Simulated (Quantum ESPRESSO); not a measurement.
# AlAs (F-43m): thermal conductivity from displaced supercells, part 2 of 5

Aim: the lattice thermal conductivity of AlAs, from forces on displaced supercells.

Experimental results on record:
- thermal conductivity 98 W/m/K near room temperature (given in “Combining the AFLOW GIBBS and Elastic Libraries to efficiently and robustly screen thermo-mechanical properties of solids”, 2017, arXiv:1611.05714)

Quantum ESPRESSO 7.5; DFT LDA, scalar-relativistic, plane waves, GBRV ultrasoft pseudopotentials.

So far. Step 2 (Probe on a coarse mesh): The start is under -0.95 GPa at this level and looks like an insulator or semiconductor on this mesh.

## 3. Relaxation

The vibrations must be taken about the equilibrium of this functional, not about the starting cell, so the structure is relaxed.

Contents of relax.in:

```
&control
   calculation = 'vc-relax'
   prefix = 'x'
   outdir = './tmp'
   pseudo_dir = './pseudo'
   tprnfor = .true.
   tstress = .true.
   forc_conv_thr = 2.0d-05
   etot_conv_thr = 1.0d-07
   nstep = 40
/
&system
   ibrav = 0
   nat = 2
   ntyp = 2
   ecutwfc = 40.0
   ecutrho = 240.0
   occupations = 'fixed'
   nbnd = 6
/
&electrons
   conv_thr = 1.0d-11
   mixing_beta = 0.7
   electron_maxstep = 100
/
&ions
/
&cell
   press_conv_thr = 0.1
/
ATOMIC_SPECIES
 Al     26.9815  Al.upf
 As     74.9216  As.upf
CELL_PARAMETERS angstrom
     0.000000000    2.830400000    2.830400000
     2.830400000    0.000000000    2.830400000
     2.830400000    2.830400000    0.000000000
ATOMIC_POSITIONS crystal
 Al     0.000000000   0.000000000   0.000000000
 As     0.250000000   0.250000000   0.250000000
K_POINTS automatic
 8 8 8 0 0 0
```

Run with:

```sh
> OMP_NUM_THREADS=1 mpirun -n 8 pw.x -nk 8 -in relax.in > relax.out
```

The program printed:

```text
[banner, memory and clock lines left out]
Program PWSCF v.7.5

     Message from routine setup:
     using ibrav=0 with symmetry is DISCOURAGED, use correct ibrav instead

     G-vector sticks info

     bravais-lattice index     =            0
     lattice parameter (alat)  =       7.5642  a.u.
     unit-cell volume          =     306.0343 (a.u.)^3
     number of atoms/cell      =            2
     number of atomic types    =            2
     number of electrons       =         8.00
     number of Kohn-Sham states=            6
     kinetic-energy cutoff     =      40.0000  Ry
     charge density cutoff     =     240.0000  Ry
     scf convergence threshold =      1.0E-11
     mixing beta               =       0.7000
     number of iterations used =            8  plain     mixing
     energy convergence thresh.=      1.0E-07
     force convergence thresh. =      2.0E-05
     press convergence thresh. =      1.0E-01
     Exchange-correlation= SLA  PZ   NOGX NOGC
                           (   1   1   0   0   0   0   0)
     nstep                     =           40

     celldm(1)=   7.564177  celldm(2)=   0.000000  celldm(3)=   0.000000
     celldm(4)=   0.000000  celldm(5)=   0.000000  celldm(6)=   0.000000

     crystal axes: (cart. coord. in units of alat)
               a(1) = (   0.000000   0.707107   0.707107 )
               a(2) = (   0.707107   0.000000   0.707107 )
               a(3) = (   0.707107   0.707107   0.000000 )

     reciprocal axes: (cart. coord. in units 2 pi/alat)
               b(1) = ( -0.707107  0.707107  0.707107 )
               b(2) = (  0.707107 -0.707107  0.707107 )
               b(3) = (  0.707107  0.707107 -0.707107 )

     PseudoPot. # 1 for Al read from file:
     ./pseudo/Al.upf
     Pseudo is Ultrasoft + core correction, Zval =  3.0
     Using radial grid of  893 points,  3 beta functions with:
                l(1) =   0
                l(2) =   1
                l(3) =   2
     Q(r) pseudized with  8 coefficients,  rinner =    0.900   0.900   0.900
                                                       0.900   0.900

     PseudoPot. # 2 for As read from file:
     ./pseudo/As.upf
     Pseudo is Ultrasoft + core correction, Zval =  5.0
     Using radial grid of  875 points,  6 beta functions with:
                l(1) =   0
                l(2) =   0
                l(3) =   1
                l(4) =   1
                l(5) =   2
                l(6) =   2
     Q(r) pseudized with  8 coefficients,  rinner =    1.300   1.300   1.300
                                                       1.300   1.300

     atomic species   valence    mass     pseudopotential
     Al                3.00    26.98150     Al( 1.00)
     As                5.00    74.92160     As( 1.00)

     24 Sym. Ops. (no inversion) found

   Cartesian axes

     site n.     atom                  positions (alat units)
         1        Al     tau(   1) = (   0.0000000   0.0000000   0.0000000  )
         2        As     tau(   2) = (   0.3535534   0.3535534   0.3535534  )

     number of k points=    29
                       cart. coord. in units 2pi/alat
        k(    1) = (   0.0000000   0.0000000   0.0000000), wk =   0.0039062
        k(    2) = (   0.0883883   0.0883883  -0.0883883), wk =   0.0312500
        k(    3) = (   0.1767767   0.1767767  -0.1767767), wk =   0.0312500
        k(    4) = (   0.2651650   0.2651650  -0.2651650), wk =   0.0312500
        k(    5) = (  -0.3535534  -0.3535534   0.3535534), wk =   0.0156250
        k(    6) = (   0.1767767   0.0000000   0.0000000), wk =   0.0234375
        k(    7) = (   0.2651650   0.0883883  -0.0883883), wk =   0.0937500
        k(    8) = (   0.3535534   0.1767767  -0.1767767), wk =   0.0937500
        k(    9) = (  -0.2651650  -0.4419417   0.4419417), wk =   0.0937500
        k(   10) = (  -0.1767767  -0.3535534   0.3535534), wk =   0.0937500
        k(   11) = (  -0.0883883  -0.2651650   0.2651650), wk =   0.0937500
        k(   12) = (   0.0000000  -0.1767767   0.1767767), wk =   0.0468750
        k(   13) = (   0.3535534   0.0000000   0.0000000), wk =   0.0234375
        k(   14) = (   0.4419417   0.0883883  -0.0883883), wk =   0.0937500
        k(   15) = (  -0.1767767  -0.5303301   0.5303301), wk =   0.0937500
        k(   16) = (  -0.0883883  -0.4419417   0.4419417), wk =   0.0937500
[...]
Dense  grid:    19195 G-vectors     FFT dimensions: (  40,  40,  40)

     Smooth grid:    10417 G-vectors     FFT dimensions: (  32,  32,  32)

     Initial potential from superposition of free atoms

     starting charge       7.9976, renormalised to       8.0000
     Starting wfcs are    8 randomized atomic wfcs

     per-process dynamical memory:    21.9 Mb

     Self-consistent Calculation

     iteration #  1     ecut=    40.00 Ry     beta= 0.70
     Davidson diagonalization with overlap
     ethr =  1.00E-02,  avg # of iterations =  2.8

     Threshold (ethr) on eigenvalues was too large:
     Diagonalizing with lowered threshold

     Davidson diagonalization with overlap
     ethr =  8.33E-04,  avg # of iterations =  1.1

     total energy              =     -46.50450687 Ry
     estimated scf accuracy    <       0.06780343 Ry

     iteration #  2     ecut=    40.00 Ry     beta= 0.70
     Davidson diagonalization with overlap
     ethr =  8.48E-04,  avg # of iterations =  2.0

     total energy              =     -46.51649702 Ry
     estimated scf accuracy    <       0.00869091 Ry

     iteration #  3     ecut=    40.00 Ry     beta= 0.70
     Davidson diagonalization with overlap
     ethr =  1.09E-04,  avg # of iterations =  2.7

     total energy              =     -46.51814370 Ry
     estimated scf accuracy    <       0.00028905 Ry

     iteration #  4     ecut=    40.00 Ry     beta= 0.70
     Davidson diagonalization with overlap
     ethr =  3.61E-06,  avg # of iterations =  4.2

     total energy              =     -46.51815787 Ry
     estimated scf accuracy    <       0.00001889 Ry

     iteration #  5     ecut=    40.00 Ry     beta= 0.70
     Davidson diagonalization with overlap
     ethr =  2.36E-07,  avg # of iterations =  3.1

     total energy              =     -46.51816596 Ry
     estimated scf accuracy    <       0.00000057 Ry

     iteration #  6     ecut=    40.00 Ry     beta= 0.70
     Davidson diagonalization with overlap
     ethr =  7.09E-09,  avg # of iterations =  5.4

     total energy              =     -46.51816722 Ry
     estimated scf accuracy    <       0.00000003 Ry

     iteration #  7     ecut=    40.00 Ry     beta= 0.70
     Davidson diagonalization with overlap
     ethr =  3.60E-10,  avg # of iterations =  4.2

[...]
a(3) = (   0.704003   0.704003   0.000000 )

     reciprocal axes: (cart. coord. in units 2 pi/alat)
               b(1) = ( -0.710224  0.710224  0.710224 )
               b(2) = (  0.710224 -0.710224  0.710224 )
               b(3) = (  0.710224  0.710224 -0.710224 )

     PseudoPot. # 1 for Al read from file:
     ./pseudo/Al.upf
     Pseudo is Ultrasoft + core correction, Zval =  3.0
     Using radial grid of  893 points,  3 beta functions with:
                l(1) =   0
                l(2) =   1
                l(3) =   2
     Q(r) pseudized with  8 coefficients,  rinner =    0.900   0.900   0.900
                                                       0.900   0.900

     PseudoPot. # 2 for As read from file:
     ./pseudo/As.upf
     Pseudo is Ultrasoft + core correction, Zval =  5.0
     Using radial grid of  875 points,  6 beta functions with:
                l(1) =   0
                l(2) =   0
                l(3) =   1
                l(4) =   1
                l(5) =   2
                l(6) =   2
     Q(r) pseudized with  8 coefficients,  rinner =    1.300   1.300   1.300
                                                       1.300   1.300

     atomic species   valence    mass     pseudopotential
     Al                3.00    26.98150     Al( 1.00)
     As                5.00    74.92160     As( 1.00)

     24 Sym. Ops. (no inversion) found

   Cartesian axes

     site n.     atom                  positions (alat units)
         1        Al     tau(   1) = (   0.0000000  -0.0000000  -0.0000000  )
         2        As     tau(   2) = (   0.3520017   0.3520017   0.3520017  )

     number of k points=    29
                       cart. coord. in units 2pi/alat
[...]
k(   22) = (   0.3551119   0.1775559  -0.0000000), wk =   0.0937500
        k(   23) = (  -0.2663339  -0.4438899   0.6214458), wk =   0.1875000
        k(   24) = (  -0.1775559  -0.3551119   0.5326678), wk =   0.0937500
        k(   25) = (  -0.1775559  -0.5326678   0.7102238), wk =   0.0937500
        k(   26) = (  -0.0887780  -0.4438899   0.6214458), wk =   0.1875000
        k(   27) = (   0.0000000  -0.3551119   0.5326678), wk =   0.0937500
        k(   28) = (  -0.7102238   0.1775559   0.0000000), wk =   0.0468750
        k(   29) = (  -0.7102238   0.3551119   0.0000000), wk =   0.0234375

     Dense  grid:    18907 G-vectors     FFT dimensions: (  40,  40,  40)

     Smooth grid:    10369 G-vectors     FFT dimensions: (  32,  32,  32)

     Initial potential from superposition of free atoms

     starting charge       7.9976, renormalised to       8.0000
     Starting wfcs are    8 randomized atomic wfcs

     per-process dynamical memory:    29.7 Mb

     Self-consistent Calculation

[...]
total energy              =     -46.51829278 Ry
[...]
iteration #  7     ecut=    40.00 Ry     beta= 0.70
     Davidson diagonalization with overlap
     ethr =  5.59E-10,  avg # of iterations =  3.9

     total energy              =     -46.51829279 Ry
     estimated scf accuracy    <          6.1E-09 Ry

     iteration #  8     ecut=    40.00 Ry     beta= 0.70
     Davidson diagonalization with overlap
     ethr =  7.58E-11,  avg # of iterations =  3.1

     total energy              =     -46.51829280 Ry
     estimated scf accuracy    <          2.5E-09 Ry

     iteration #  9     ecut=    40.00 Ry     beta= 0.70
     Davidson diagonalization with overlap
     ethr =  3.11E-11,  avg # of iterations =  2.1

     total energy              =     -46.51829280 Ry
     estimated scf accuracy    <          7.2E-12 Ry

     iteration # 10     ecut=    40.00 Ry     beta= 0.70
     Davidson diagonalization with overlap
     ethr =  1.00E-13,  avg # of iterations =  8.7

     total energy              =     -46.51829280 Ry
     estimated scf accuracy    <          7.2E-13 Ry

     iteration # 11     ecut=    40.00 Ry     beta= 0.70
     Davidson diagonalization with overlap
     ethr =  1.00E-13,  avg # of iterations =  1.0

     total energy              =     -46.51829280 Ry
     estimated scf accuracy    <          3.8E-13 Ry

     iteration # 12     ecut=    40.00 Ry     beta= 0.70
     Davidson diagonalization with overlap
     ethr =  1.00E-13,  avg # of iterations =  1.0

     total energy              =     -46.51829280 Ry
     estimated scf accuracy    <          2.0E-13 Ry

     iteration # 13     ecut=    40.00 Ry     beta= 0.70
     Davidson diagonalization with overlap
     ethr =  1.00E-13,  avg # of iterations =  1.0

     total energy              =     -46.51829280 Ry
     estimated scf accuracy    <          1.0E-13 Ry

     iteration # 14     ecut=    40.00 Ry     beta= 0.70
     Davidson diagonalization with overlap
     ethr =  1.00E-13,  avg # of iterations =  1.0

     End of self-consistent calculation

          k = 0.0000 0.0000 0.0000 (  1243 PWs)   bands (ev):

[...]
k = 0.1776 0.1776-0.1776 (  1305 PWs)   bands (ev):

[...]
k = 0.2663 0.2663-0.2663 (  1293 PWs)   bands (ev):

[...]
k = 0.1776 0.0000-0.0000 (  1299 PWs)   bands (ev):

[...]
k = 0.2663 0.0888-0.0888 (  1308 PWs)   bands (ev):

[...]
k = 0.3551 0.1776-0.1776 (  1292 PWs)   bands (ev):

[...]
k = 0.3551 0.0000-0.0000 (  1299 PWs)   bands (ev):

[...]
k = 0.4439 0.0888-0.0888 (  1291 PWs)   bands (ev):

[...]
k =-0.0000-0.3551 0.3551 (  1304 PWs)   bands (ev):

[...]
k = 0.5327-0.0000-0.0000 (  1282 PWs)   bands (ev):

[...]
k =-0.0888-0.6214 0.6214 (  1291 PWs)   bands (ev):

[...]
k =-0.0000-0.5327 0.5327 (  1288 PWs)   bands (ev):

[...]
k =-0.7102-0.0000 0.0000 (  1298 PWs)   bands (ev):

[...]
k = 0.3551 0.1776-0.0000 (  1297 PWs)   bands (ev):

[...]
k =-0.2663-0.4439 0.6214 (  1290 PWs)   bands (ev):

[...]
k =-0.1776-0.3551 0.5327 (  1286 PWs)   bands (ev):

[...]
k =-0.1776-0.5327 0.7102 (  1289 PWs)   bands (ev):

    -5.6125  -0.1418   2.1295   2.6588   7.4715   8.3866

          k =-0.0888-0.4439 0.6214 (  1286 PWs)   bands (ev):

    -5.3318  -0.4357   1.4605   2.4894   7.8852   9.8091

          k = 0.0000-0.3551 0.5327 (  1286 PWs)   bands (ev):

    -5.4315  -0.3149   1.3116   2.8144   8.3508   9.9762

          k =-0.7102 0.1776 0.0000 (  1290 PWs)   bands (ev):

    -5.2389  -0.6121   1.9893   2.1428   7.1557   8.0680

          k =-0.7102 0.3551 0.0000 (  1256 PWs)   bands (ev):

    -5.2218  -0.4116   1.4886   1.8451   9.0189  10.3651

     highest occupied, lowest unoccupied level (ev):     4.7539    6.0638

!    total energy              =     -46.51829280 Ry
     estimated scf accuracy    <          2.7E-15 Ry

     The total energy is the sum of the following terms:
     one-electron contribution =       4.14207975 Ry
     hartree contribution      =       1.62362061 Ry
     xc contribution           =     -35.38855631 Ry
     ewald contribution        =     -16.89543685 Ry

     convergence has been achieved in  14 iterations

     Forces acting on atoms (cartesian axes, Ry/au):

     atom    1 type  1   force =    -0.00000000   -0.00000000    0.00000000
     atom    2 type  2   force =     0.00000000    0.00000000   -0.00000000

     Total force =     0.000000     Total SCF correction =     0.000000

     Computing stress (Cartesian axis) and pressure

          total   stress  (Ry/bohr**3)                   (kbar)     P=       -0.01
  -0.00000008   0.00000000   0.00000000           -0.01        0.00        0.00
   0.00000000  -0.00000008   0.00000000            0.00       -0.01        0.00
   0.00000000   0.00000000  -0.00000008            0.00        0.00       -0.01

     XML data file, charge density, pseudopotentials, collected wavefunctions
```

The job ended after 4.7 s (8 MPI ranks of Arm Neoverse V2, shared host).

Relaxation path:

```
step  energy less that of the first step (eV)  largest force (eV/Å)  volume (Å³)
   1                                   0.0000                0.0000        45.35
   2                                  -0.0011                0.0000        45.13
   3                                  -0.0018                0.0000        44.79
   4                                  -0.0018                0.0000        44.75
   5                                  -0.0018                0.0000        44.76
   6                                  -0.0017                0.0000        44.76
```

```
conventional cell, symmetrised  before  after  change
                         a (Å)   5.661  5.636  -0.4 %
                         b (Å)   5.661  5.636  -0.4 %
                         c (Å)   5.661  5.636  -0.4 %
              volume (Å³/atom)   22.67  22.38  -1.3 %
```

Final coordinates:

```
Al As
1.0
     0.00000    2.81798    2.81798
     2.81798    0.00000    2.81798
     2.81798    2.81798    0.00000
Al As
1 1
Cartesian
  0.0000 0.0000 0.0000
  1.4090 1.4090 1.4090
```

Numbers from this step:

```
volume per atom   : 22.38 Å³
pressure          : -0.001 GPa
gap on the k-mesh : 1.310 eV
```

After the last step pw.x solved the final cell once more on a basis chosen for it, which moves the energy without moving the atoms.

(Continued in part 3 of 5.)

[Logs are printed without paths, hosts, clocks, repeated set-up lines and the standing remarks that a program may print on its own settings, such as how far it seeks lower states.]

[Hosts, paths, dates, database ids (printed as entryN), source tags and the programs' standing remarks are cut or masked in the printed files.]

[A step with changed settings may run another functional than the one named; its input shows which.]

[Of the runs on displaced cells, only some may be shown.]
